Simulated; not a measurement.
# G0W0 on several functionals: Zr3N4 (I-43d), part 2 of 2

Aim: G0W0 for Zr3N4 (I-43d) on several starting functionals, at one mesh, band count and screening cutoff.

G0W0 on several functionals, plane waves, PAW. Known limits of the many-body steps: not at the basis limit; no spin-orbit coupling; coarse k mesh.

So far. Step 2 (G0W0 on LDA): The gap on the mesh goes from 0.62 eV to 1.18 eV, a correction of +0.56 eV. Between the two edge states, bare exchange in place of the xc potential would open the gap by 7.59 eV, and correlation takes back 7.03 eV.

In doubt: masses and optical values from hybrid runs of this build are listed as unsure (step 4), which bears on the screening that GW takes from such a start.

## 3. G0W0 on PBE

One-shot GW remembers its start. Another functional's orbitals and levels show by how much.

This step: G0W0 on PBE, plane waves, PAW; PAW set soft_1.

Input file input.yaml:

```yaml
crystal:
  lattice:
    - [-3.37, 3.37, 3.37]
    - [3.37, -3.37, 3.37]
    - [3.37, 3.37, -3.37]
  atoms:
    - { symbol: Zr, position: [0.25, 0.625, 0.375] }
    - { symbol: Zr, position: [0.375, 0.25, 0.625] }
    - { symbol: Zr, position: [0.75, 0.875, 0.125] }
    - { symbol: Zr, position: [0.125, 0.75, 0.875] }
    - { symbol: Zr, position: [0.625, 0.375, 0.25] }
    - { symbol: Zr, position: [0.875, 0.125, 0.75] }
    - { symbol: "N", position: [0.126, 0.126, 0.126] }
    - { symbol: "N", position: [0.874, 0.5, 0.0] }
    - { symbol: "N", position: [0.5, 0.0, 0.374] }
    - { symbol: "N", position: [0.0, 0.874, 0.5] }
    - { symbol: "N", position: [0.374, 0.5, 0.0] }
    - { symbol: "N", position: [0.626, 0.626, 0.626] }
    - { symbol: "N", position: [0.0, 0.374, 0.5] }
    - { symbol: "N", position: [0.5, 0.0, 0.874] }
kpoints:
  mp_grid: { grid: [4, 4, 4] }
hamiltonian:
  xc: pbe
  pseudopotentials: { kind: paw, paw: { folder: soft_1 } }
scf:
  occupations: { method: fixed }
gw:
  n_empty_bands: 390
  ecut_chi: 108
  qp_bands: [v4, c4]
  qp_kpoints: band_edges
  screening: { model: contour_deformation }
```

Started as:

```
dft run input.yaml --threads 2 --pin off --max-ram 73728MiB --backend cuda --events-out ev --progress --plain --runs-dir out --devices 1 --max-vram 13GiB
```

Numbers of over 12 decimals in the logs are rounded to 6 here.

Output:

```text
GPUs: using 1 of 1 available (devices: 1).
[...]
GPU FFT provider: cuFFT
GPU libraries: cuBLAS 13.8.2, cuFFT 12.4.0, cuSOLVER 12.3.4
Crystal: 14 atoms, lattice volume = 153.091 Å³
Basis set: ecut = 420 eV, 3043 PW (Γ)
Bands: 70, of which v1, the nominal top of the filled ones, is band 56 counted from 1 (55 counted from 0)
Symmetry: 24 space group operations
[...]
k-points: 8 of 64 (time reversal used)
[...]
GPU buffer pool allocated for 64000 grid points (all kernels)
[...]
SCF iter   1: F=—  HF=-28197.921398 eV  |F-HF|=—  |Δ(HF+E_count)|=         —  Δρ=7.53e-2  dr2=1.05e1  ethr=3.10e-3  ⟨swp⟩=3.9  Hψ=1762  notcnv=0  defer=76
[...]
SCF iter   8: F=-28195.909251 eV  HF=-28195.909251 eV  |F-HF|=5.24e-10  |Δ(HF+E_count)|=   3.42e-8  Δρ=1.66e-6  dr2=2.89e-9  ethr=8.93e-11  ⟨swp⟩=10.0  Hψ=1884  notcnv=0
SCF 1 converged in 8 iterations: F = -28195.909251 eV  dr2 = 2.89e-9
[...]
NSCF: frozen V_eff on 8 k-points
[...]
G₀W₀ screening: q 1/8
[... further progress lines ...]
SCF converged after 8 iterations
Free energy (F): -28195.909251 eV
[...]
Internal energy: -28195.909251 eV  (E = F + TS)
E sigma→0 (E₀):  -28195.909251 eV
Fermi energy:    16.198239 eV
[...]
--- Band table (eV; the first three rows and the last of 8) ---
  k-point 0: bands = [... 52 lower, 14.9531, 16.1982, 16.1982, 16.1982, 16.8877, 16.8877, 17.7006, 17.7006, ... 10 higher]
  k-point 1: bands = [... 52 lower, 14.9155, 15.3059, 15.6773, 15.8969, 17.6061, 17.7159, 18.2277, 18.2428, ... 10 higher]
  k-point 2: bands = [... 52 lower, 14.6710, 14.6710, 15.2926, 15.2926, 18.4557, 18.4557, 18.5397, 18.5397, ... 10 higher]
  k-point 7: bands = [... 52 lower, 15.6430, 15.6430, 15.6430, 15.6430, 19.6000, 19.6000, 19.6000, 19.6000, ... 10 higher]
[...]
0    53     14.9531   -20.8980     3.0198   -17.8445  0.7522    14.9193    14.9193  root
     0    54     16.1982   -21.1376     2.6885   -18.5429  0.7591    16.2920    16.2921  root
     0    55     16.1982   -21.1376     2.6885   -18.5429  0.7591    16.2920    16.2921  root
     0    56     16.1982   -21.1376     2.6885   -18.5429  0.7591    16.2920    16.2921  root
     0    57     16.8877   -11.1324    -4.3691   -16.0254  0.7977    17.4141    17.4116  root
     0    58     16.8877   -11.1324    -4.3691   -16.0254  0.7977    17.4141    17.4116  root
     0    59     17.7006   -11.3955    -4.6118   -16.5961  0.7936    18.2930    18.2894  root
     0    60     17.7006   -11.3955    -4.6118   -16.5961  0.7936    18.2930    18.2894  root
[...]
7    57     19.6000   -12.4503    -4.8841   -18.0415  0.7641    20.3157    20.3069  root
     7    58     19.6000   -12.4503    -4.8841   -18.0415  0.7641    20.3157    20.3069  root
     7    59     19.6000   -12.4503    -4.8841   -18.0415  0.7641    20.3157    20.3069  root
     7    60     19.6000   -12.4503    -4.8841   -18.0415  0.7641    20.3157    20.3069  root
```

The job ended after 20 s (1 × NVIDIA H100 80GB HBM3 (shared by 6 runs) with 2 threads of AMD EPYC 7R13 (Zen 3), shared host; peak memory 1.6 GiB; 24 s of CPU time).

Numbers from this step:

| Item | Value |
| --- | --- |
| bands summed | 446 |
| RPA ε∞ on this mesh (eigenvalues) | 11.90, 11.90, 11.90 |
| plane waves in the screening matrix | 381 |
| q-points in the mesh | 64 |
| G0W0 gap on the mesh | 1.120 eV |
| k of the valence top | 0, 0, 0 |
| k of the conduction bottom | 0, 0, 0 |
| starting gap on the mesh | 0.6894 eV |
| Z at the valence top | 0.7591 |
| Z at the conduction bottom | 0.7977 |
| least direct G0W0 gap on the computed points | 1.120 eV |

Against the run with 4×4×4 mesh, 390 empty bands, screening to 108 eV, PAW set soft_1 files on LDA, the gap moves by −0.06 eV, while the start moved by +0.07 eV.

## 4. G0W0 on HSE06

This step: G0W0 on HSE06, plane waves, PAW; PAW set soft_1.

Edit input.yaml of step 3 so:

```diff
@@ -23,3 +23,3 @@
 hamiltonian:
-  xc: pbe
+  xc: hse06
   pseudopotentials: { kind: paw, paw: { folder: soft_1 } }
```

Output:

```text
GPUs: using 1 of 1 available (devices: 1).
[...]
davidson cushion auto → on  (no smearing: the cushion is to keep the highest requested band from converging to the state above it; pin scf.eigensolver.cushion to override)
[...]
GPU FFT provider: cuFFT
GPU libraries: cuBLAS 13.8.2, cuFFT 12.4.0, cuSOLVER 12.3.4
Crystal: 14 atoms, lattice volume = 153.091 Å³
Basis set: ecut = 420 eV, 3043 PW (Γ)
[...]
0    59     18.1114   -10.9816    -4.5163   -15.8011  0.8182    18.4152    18.4146  root
     0    60     18.1114   -10.9816    -4.5163   -15.8011  0.8182    18.4152    18.4146  root
[...]
7    57     20.1736   -12.0427    -4.6960   -17.0953  0.7949    20.5317    20.5303  root
     7    58     20.1736   -12.0427    -4.6960   -17.0953  0.7949    20.5317    20.5303  root
     7    59     20.1736   -12.0427    -4.6960   -17.0953  0.7949    20.5317    20.5303  root
     7    60     20.1736   -12.0427    -4.6960   -17.0953  0.7949    20.5317    20.5303  root
[key lines of the parts left out:]
Free energy (F): -28209.891361 eV
Fermi energy:    15.663444 eV
```

Wall time 69 s (1 × NVIDIA H100 80GB HBM3 (shared by 6 runs) with 2 threads); peak memory 2.4 GiB; 88 s of CPU time.

This step gave:

```yaml
bands_summed: 446
rpa_eps_infinity_on_this_mesh_eigenvalues: 8.696, 8.696, 8.696
plane_waves_in_the_screening_matrix: 381
g0w0_gap_on_the_mesh: 1.363 eV
k_of_the_valence_top: 0, 0, 0
k_of_the_conduction_bottom: 0, 0, 0
starting_gap_on_the_mesh: 1.571 eV
least_direct_g0w0_gap_on_the_computed_points: 1.363 eV
```

Against the run with 4×4×4 mesh, 390 empty bands, screening to 108 eV, PAW set soft_1 files on PBE, the gap moves by +0.24 eV, while the start moved by +0.88 eV.

## 5. The starts together

All on the 4×4×4 mesh with 390 empty bands and screening to 108 eV. Times are wall times on 1 × NVIDIA H100 80GB HBM3 (shared by 6 runs) with 2 threads of AMD EPYC 7R13 (Zen 3), shared host, good to a factor of about two.

```
start  starting gap (eV)  shift (eV)  G0W0 gap (eV)  RPA ε∞ (harmonic mean)  Z (valence, conduction)  time
  LDA               0.62       +0.56           1.18                   12.17               0.76, 0.80  23 s
  PBE               0.69       +0.43           1.12                   11.90               0.76, 0.80  20 s
HSE06               1.57       −0.21           1.36                    8.70               0.79, 0.82  69 s
```

The parts of the quasiparticle energy at the two band edges (eV; QP = start + Σx + Σc − Vxc):

```
  run               edge  start      Σx     Σc     Vxc     Z     QP
  LDA        valence top  15.89  -21.10   2.61  -18.73  0.76  16.13
  LDA  conduction bottom  16.51  -11.12  -4.42  -16.34  0.80  17.31
  PBE        valence top  16.20  -21.14   2.69  -18.54  0.76  16.29
  PBE  conduction bottom  16.89  -11.13  -4.37  -16.03  0.80  17.41
HSE06        valence top  15.66  -21.26   2.66  -19.10  0.79  16.16
HSE06  conduction bottom  17.23  -10.73  -4.30  -15.32  0.82  17.52
```

For a hybrid start, Vxc holds its share of exact exchange.

## 6. Outcome

```yaml
g0w0_lda: 1.18 eV (start 0.62 eV)
g0w0_pbe: 1.12 eV (start 0.69 eV)
g0w0_hse06: 1.36 eV (start 1.57 eV)
known_limits: not at the basis limit; no spin-orbit coupling; coarse k mesh
```

**Reading.** The starting gaps span 0.95 eV and the G0W0 gaps 0.24 eV. Between LDA and HSE06, 0.18 eV of the 0.95 eV survives, 19 %. The order is not kept throughout: PBE starts 0.07 eV above LDA and ends 0.06 eV below it, so orbitals matter beside the gap. HSE06 screens less than LDA (ε∞ 8.70 against 12.17). Of the 0.18 eV by which its G0W0 gap is higher, the correlation part gives +0.07 eV, and exchange with the one-particle terms, which follow the orbitals, +0.11 eV. On HSE06 the correction is negative: that start lies above its own G0W0 value. The smallest correction, −0.21 eV, is on HSE06, the start nearest to reproducing itself. Bands and cutoff are finite, so the gap is not at the basis limit. The miss can reach some tenths of an eV and take either sign; the mesh is an error of its own. The 4×4×4 mesh is coarse for this cell (its supercell is 23 Å along the shortest edge). The RPA ε∞ on it, from the LDA start, is 12.17; such meshes misread the long-range screening, most where the gap is narrow. The many-body steps are scalar-relativistic: spin-orbit coupling is not in them.

[Paths, hosts, dates, memory and timing lines, banners, echoed tables and standing remarks are left out of the program output.]

[Logs are printed without paths, hosts, clocks, repeated set-up lines and the standing remarks that a program may print on its own settings, such as how far it seeks lower states.]

[Runs of the session that timed out or met a known fault of the program may be left out.]

[Cells called generated may have been cut or substituted from an entry of the Crystallography Open Database or the Materials Project.]

[Hosts, paths, dates, database ids (printed as entryN), source tags and the programs' standing remarks are cut or masked in the printed files.]
